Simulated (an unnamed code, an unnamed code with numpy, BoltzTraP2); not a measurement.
# MgI2: gap and masses at several levels of theory

Which level of theory is worth its cost for the band edges of MgI2?

Program: the unnamed code. Level of theory: DFT LDA, scalar-relativistic, plane waves, PAW, in the first sound run; inputs show where later runs differ. Results are calculated unless marked as measured.

Most raw output is cut from this account.

The database entry behind the starting cell has ideal inner coordinates that were not refined, so it need not match the best structure at ambient conditions.

## (1) Set-up

It takes space group P-3m1 (No. 164, trigonal). The conventional cell has a = 4.140 Å, b = 4.140 Å, c = 6.880 Å, α = 90.00°, β = 90.00°, γ = 120.00°. Mg has 6 I at 2.94 Å nearest. Nearest to I lie 3 Mg at 2.94 Å. Farther neighbours and most contacts between anions are not listed.

## (2) The cell as tabulated

The cell keeps its given size, so that the results do not carry the functional's error in volume. The ions relax in it.

input.yaml reads:

```yaml
crystal:
  lattice:
    - [4.14, 0.0, 0.0]
    - [-2.07, 3.585345, 0.0]
    - [0.0, 0.0, 6.88]
  atoms:
    - { symbol: Mg, position: [0.0, 0.0, 0.0] }
    - { symbol: I, position: [0.333333, 0.666667, 0.25] }
    - { symbol: I, position: [0.666667, 0.333333, 0.75] }
kpoints:
  mp_grid: { grid: [6, 6, 4] }
hamiltonian:
  xc: lda
scf:
  occupations: { method: gaussian, width: 0.02 }
output:
  forces: true
  stress: true
  eigenvalues: true
  populations: true
relax:
  adjacent_minimum: "off"
  f_tol: 0.001
  max_steps: 60
```

Command:

```console
> dft run input.yaml --threads 2 --pin off --max-ram 5120MiB --backend cpu --events-out ev --progress --plain --runs-dir out
```

Elapsed: 3 s, on 2 threads of AMD EPYC 9R45, shared host; peak memory 0.45 GiB.

Step by step:

| step | energy less that of the first step (eV) | largest force component (eV/Å) |
| --- | --- | --- |
| 1 | 0.0000 | 0.3753 |
| 2 | -0.0183 | 0.2437 |
| 3 | -0.0293 | 0.0225 |
| 4 | -0.0294 | 0.0006 |
| 5 | -0.0294 | 0.0007 |

Forces are held to the 12 operations that the run works with; a distortion that breaks them can't arise in this run.

The atoms that moved most (Å):

| atom | dx | dy | dz | length |
| --- | --- | --- | --- | --- |
| I2 | 0.000 | 0.000 | -0.077 | 0.077 |
| I3 | 0.000 | 0.000 | 0.077 | 0.077 |

The relaxed structure:

```xyz
3
Lattice="4.1400 0.0000 0.0000 -2.0700 3.5853 0.0000 0.0000 0.0000 6.8800" Properties=species:S:1:pos:R:3 pbc="T T T"
Mg    0.0000    0.0000    0.0000
I     0.0000    2.3902    1.6431
I     2.0700    1.1951    5.2369
```

Numbers from this step:

* free energy: -16616.5202 eV
* pressure: -0.9123 GPa
* energy per atom: -5538.8401 eV
* volume per atom: 34.04 Å³
* VBM k: 0, 0, 0
* CBM k: 0, -0.5, 0.25
* gap on the ground-state mesh: 3.402 eV
* direct gap on the ground-state mesh: 3.508 eV

The relaxation ends 9.8 meV an atom lower, with a largest force component of 6.7e-4 eV/Å.

## (3) Curvature at the band edges

The curvature is taken from levels at small steps around each extremum, in 13 directions and at two step lengths.

input.yaml reads:

```yaml
crystal:
  lattice:
    - [4.1399999009, 0.0, 0.0]
    - [-2.0699999504, 3.5853450858, 0.0]
    - [0.0, 0.0, 6.88]
  atoms:
    - { symbol: Mg, position: [0.0, 0.0, 0.0] }
    - { symbol: I, position: [0.3333333333, 0.6666666667, 0.2388216025] }
    - { symbol: I, position: [0.6666666667, 0.3333333333, 0.7611783975] }
kpoints:
  mp_grid: { grid: [6, 6, 4] }
hamiltonian:
  xc: lda
scf:
  occupations: { method: gaussian, width: 0.01 }
  n_extra_bands: 9
output:
  eigenvalues: true
  eigenstates:
    kpoints:
      - [0.0, -0.529256379, 0.315943387]
      - [0.005271212, -0.531891985, 0.315943387]
      - [0.0, -0.524691376, 0.315943387]
      - [0.0, -0.529256379, 0.324703275]
      - [0.003727309, -0.52789209, 0.315943387]
      - [0.003727309, -0.534347979, 0.315943387]
      - [0.003727309, -0.531120034, 0.322137564]
      - [0.003727309, -0.531120034, 0.309749211]
      [... 204 more points cut here ...]
checkpoint:
  read: start.run
  write: ck
  compress: false
  write_wavefunctions: false
  write_every: 100000
```

Run time: 4.2 s. Hardware: 2 threads; peak memory 0.59 GiB.

This step gave:

| Quantity | Value |
| --- | --- |
| gap | 3.374 eV |
| least direct gap at the extrema | 3.508 eV |

Principal masses from central differences at 0.008 and 0.03 1/Å; none where several bands meet, where no mass tensor could be fitted or where the gap at the point is too small for a parabola. Band extrema:

| band | point | k1 | k2 | k3 | valleys in the zone | degeneracy | E - E_VBM (eV) | direct gap there (eV) | m1 (m_e) | m2 (m_e) | m3 (m_e) | DOS mass of one valley (m_e) | conductivity mass (m_e) | non-parabolicity (1/eV) |
| --- | --- | --- | --- | --- | --- | --- | --- | --- | --- | --- | --- | --- | --- | --- |
| conduction | (0,0.47,0.32) | 0 | 0.4707 | 0.3159 | 6 | 1 | 3.374 | 3.995 | 0.256 | 0.665 | 0.958 | 0.547 | 0.465 | - |
| conduction | Γ | 0 | 0 | 0 | 1 | 1 | 3.508 | 3.508 | 0.208 | 0.208 | 0.267 | 0.226 | 0.224 | - |
| conduction | K | 0.3333 | 0.3333 | 0 | 2 | 1 | 3.833 | 5.061 | 0.438 | 0.866 | 0.866 | 0.69 | 0.653 | - |
| valence | Γ | 0 | 0 | 0 | 1 | 1 | 0 | 3.508 | 0.23 | 6.65 | 6.69 | 2.17 | 0.645 | - |

The refined gap is 3.374 eV, 27 meV under the value on the ground-state mesh, which misses an extremum. Spin–orbit coupling is left out, and with these heavy atoms it can move the edges and change the masses.

## (4) Ground state, PBE with spin–orbit coupling

This step: DFT PBE, spin-orbit coupling, plane waves, PAW (unnamed code).

input.yaml, the sections that differ from step 3:

```yaml
hamiltonian:
  xc: pbe
  pseudopotentials: { kind: paw_fr }
scf:
  occupations: { method: gaussian, width: 0.01 }
output:
  forces: true
  stress: true
  eigenvalues: true
  populations: true
magnetization:
  noncollinear: true
  spin_orbit: true
# crystal, kpoints: as in step 3
# checkpoint: removed
```

The job ended after 4.6 s (2 threads; peak memory 0.69 GiB; 9 s of CPU time).

Numbers from this step:

| Quantity | Value |
| --- | --- |
| free energy | -16958.8801 eV |
| pressure | 1.855 GPa |
| energy per atom | -5652.9600 eV |
| gap on the ground-state mesh | 3.233 eV |
| direct gap on the ground-state mesh | 3.464 eV |

At this level the gap is 3.23 eV on the k-mesh of the self-consistent run, which can miss the band edges.

## (5) Curvature at the band edges, PBE with spin–orbit coupling

input.yaml, the sections that differ from step 4:

```yaml
scf:
  occupations: { method: gaussian, width: 0.01 }
  n_extra_bands: 18
output:
  eigenvalues: true
  eigenstates:
    kpoints:
      - [0.0, -0.529023201, 0.311421926]
      - [0.005271212, -0.531658807, 0.311421926]
      - [0.0, -0.524458198, 0.311421926]
      - [0.0, -0.529023201, 0.320181814]
      - [0.003727309, -0.527658911, 0.311421926]
      - [0.003727309, -0.5341148, 0.311421926]
      - [0.003727309, -0.530886856, 0.317616102]
      - [0.003727309, -0.530886856, 0.30522775]
      [... 204 more points cut here ...]
checkpoint:
  read: start.run
  write: ck
  compress: false
  write_wavefunctions: false
  write_every: 100000
# crystal, kpoints, hamiltonian, magnetization: as in step 4
```

Elapsed: 47 s, on 2 threads; peak memory 1.4 GiB.

Numbers from this step:

```yaml
gap: 3.209 eV
valence_splittings: 0.0628, 0.4725 eV below the top, at the valence-band maximum
least_direct_gap_at_the_extrema: 3.464 eV
```

Principal masses from central differences at 0.008 and 0.03 1/Å; none where several bands meet, where no mass tensor could be fitted or where the gap at the point is too small for a parabola. Band extrema:

| band | point | k1 | k2 | k3 | valleys in the zone | degeneracy | E - E_VBM (eV) | direct gap there (eV) | m1 (m_e) | m2 (m_e) | m3 (m_e) | DOS mass of one valley (m_e) | conductivity mass (m_e) | non-parabolicity (1/eV) |
| --- | --- | --- | --- | --- | --- | --- | --- | --- | --- | --- | --- | --- | --- | --- |
| conduction | (0,0.47,0.31) | 0 | 0.471 | 0.3114 | 6 | 2 | 3.209 | 3.905 | 0.264 | 0.678 | 1.05 | 0.572 | 0.482 | - |
| conduction | Γ | 0 | 0 | 0 | 1 | 2 | 3.464 | 3.464 | 0.219 | 0.219 | 0.289 | 0.24 | 0.238 | - |
| conduction | K | 0.3333 | 0.3333 | 0 | 2 | 2 | 3.66 | 5.071 | 0.453 | 0.917 | 0.917 | 0.725 | 0.684 | - |
| valence | Γ | 0 | 0 | 0 | 1 | 2 | 0 | 3.464 | 0.305 | 1.24 | 1.24 | 0.778 | 0.613 | - |

The gap goes from 3.37 eV at the first level to 3.21 eV.

## (6) Self-consistent run, PBEsol

The same cell under PBEsol, with the cutoff that its files recommend.

This step: DFT PBEsol, scalar-relativistic, plane waves, PseudoDojo norm-conserving pseudopotentials (unnamed code).

input.yaml, the sections that differ from step 5:

```yaml
hamiltonian:
  xc: pbesol
  pseudopotentials: { kind: nc, accuracy: standard }
scf:
  occupations: { method: gaussian, width: 0.01 }
output:
  forces: true
  stress: true
  eigenvalues: true
  populations: true
# crystal, kpoints: as in step 5
# magnetization: removed
# checkpoint: removed
```

Wall time 2.1 s (2 threads); peak memory 0.61 GiB.

This step gave:

```yaml
free_energy: -2321.8700 eV
pressure: 0.3468 GPa
energy_per_atom: -773.9567 eV
gap_on_the_ground_state_mesh: 3.497 eV
direct_gap_on_the_ground_state_mesh: 3.660 eV
```

At this level the gap is 3.50 eV on the k-mesh of the self-consistent run, which can miss the band edges.

## (7) Effective masses, PBEsol

input.yaml, the sections that differ from step 6:

```yaml
scf:
  occupations: { method: gaussian, width: 0.01 }
  n_extra_bands: 9
output:
  eigenvalues: true
  eigenstates:
    kpoints:
      - [0.0, -0.52859706, 0.311381658]
      - [0.005271212, -0.531232666, 0.311381658]
      - [0.0, -0.524032057, 0.311381658]
      - [0.0, -0.52859706, 0.320141546]
      - [0.003727309, -0.52723277, 0.311381658]
      - [0.003727309, -0.533688659, 0.311381658]
      - [0.003727309, -0.530460715, 0.317575834]
      - [0.003727309, -0.530460715, 0.305187482]
      [... 204 more points cut here ...]
checkpoint:
  read: start.run
  write: ck
  compress: false
  write_wavefunctions: false
  write_every: 100000
# crystal, kpoints, hamiltonian: as in step 6
```

It took 12 s on 2 threads; peak memory 1.2 GiB; 23 s of CPU time.

This step gave:

```yaml
free_energy: -2321.8702 eV
gap: 3.473 eV
least_direct_gap_at_the_extrema: 3.660 eV
```

Principal masses from central differences at 0.008 and 0.03 1/Å; none where several bands meet, where no mass tensor could be fitted or where the gap at the point is too small for a parabola. Band extrema:

| band | point | k1 | k2 | k3 | valleys in the zone | degeneracy | E - E_VBM (eV) | direct gap there (eV) | m1 (m_e) | m2 (m_e) | m3 (m_e) | DOS mass of one valley (m_e) | conductivity mass (m_e) | non-parabolicity (1/eV) |
| --- | --- | --- | --- | --- | --- | --- | --- | --- | --- | --- | --- | --- | --- | --- |
| conduction | (0,0.47,0.31) | 0 | 0.4714 | 0.3114 | 6 | 1 | 3.473 | 4.088 | 0.254 | 0.673 | 0.999 | 0.555 | 0.467 | - |
| conduction | Γ | 0 | 0 | 0 | 1 | 1 | 3.66 | 3.66 | 0.213 | 0.213 | 0.28 | 0.233 | 0.231 | - |
| conduction | K | 0.3333 | 0.3333 | 0 | 2 | 1 | 3.942 | 5.16 | 0.442 | 0.872 | 0.873 | 0.695 | 0.658 | - |
| valence | Γ | 0 | 0 | 0 | 1 | 1 | 0 | 3.66 | 0.237 | 6.58 | 6.58 | 2.17 | 0.663 | - |

The gap goes from 3.37 eV at the first level to 3.47 eV.

## (8) The levels side by side

This step: a comparison of the levels above (unnamed code with numpy post-processing).

Conductivity masses. Electrons: from the curvature at the edge. Holes: thermal values at 300 K, over all valleys and branches. CPU times add up the ground-state, band and mass runs of each level on shared hosts; where the first level's ground state is a relaxation, they do not compare like with like.

| level | gap (eV) | VBM | CBM | electron conductivity mass (mₑ) | hole conductivity mass (mₑ) | CPU (s) |
| --- | --- | --- | --- | --- | --- | --- |
| LDA, PAW | 3.374 | Γ | k = (0, 0.47, 0.32) | 0.465 | 1.21 | 29 |
| PBE, spin-orbit coupling, PAW | 3.209 | Γ | k = (0, 0.47, 0.31) | 0.482 | 1.32 | 265 |
| PBEsol, PseudoDojo norm-conserving pseudopotentials | 3.473 | Γ | k = (0, 0.47, 0.31) | 0.467 | 1.23 | 68 |

## (9) Outcome

| Quantity | Value |
| --- | --- |
| LDA, PAW | gap 3.37 eV, Γ to k = (0, 0.47, 0.32), electron conductivity mass 0.465 mₑ |
| PBE, spin-orbit coupling, PAW | gap 3.21 eV, Γ to k = (0, 0.47, 0.31), electron conductivity mass 0.482 mₑ |
| PBEsol, PseudoDojo norm-conserving pseudopotentials | gap 3.47 eV, Γ to k = (0, 0.47, 0.31), electron conductivity mass 0.467 mₑ |

The electron mass stays between 0.465 and 0.482 mₑ. At the common cell the levels leave pressures from -0.9 to 1.9 GPa; each relaxed on its own would give another gap. The widest gap comes from a level without spin–orbit coupling, which acts on the edges that have heavy-atom p or d character. Every level here is semilocal, and such functionals tend to give gaps that are too small, so their spread is no measure of the error. All levels share one cell, so the differences come from the level of theory, with the cutoffs and files that go with it. The order of the valleys is fragile: by their volume potentials in LDA the Γ valley drops below the k = (0, 0.47, 0.32) valley at a volume change of about +4.9 %.

[Launcher and loader lines and one remark on files are left out of these logs.]

[Logs are printed without paths, hosts, clocks, repeated set-up lines and the standing remarks that a program may print on its own settings, such as how far it seeks lower states.]

[Hosts, paths, dates, database ids (printed as entryN), source tags and the programs' standing remarks are cut or masked in the printed files.]
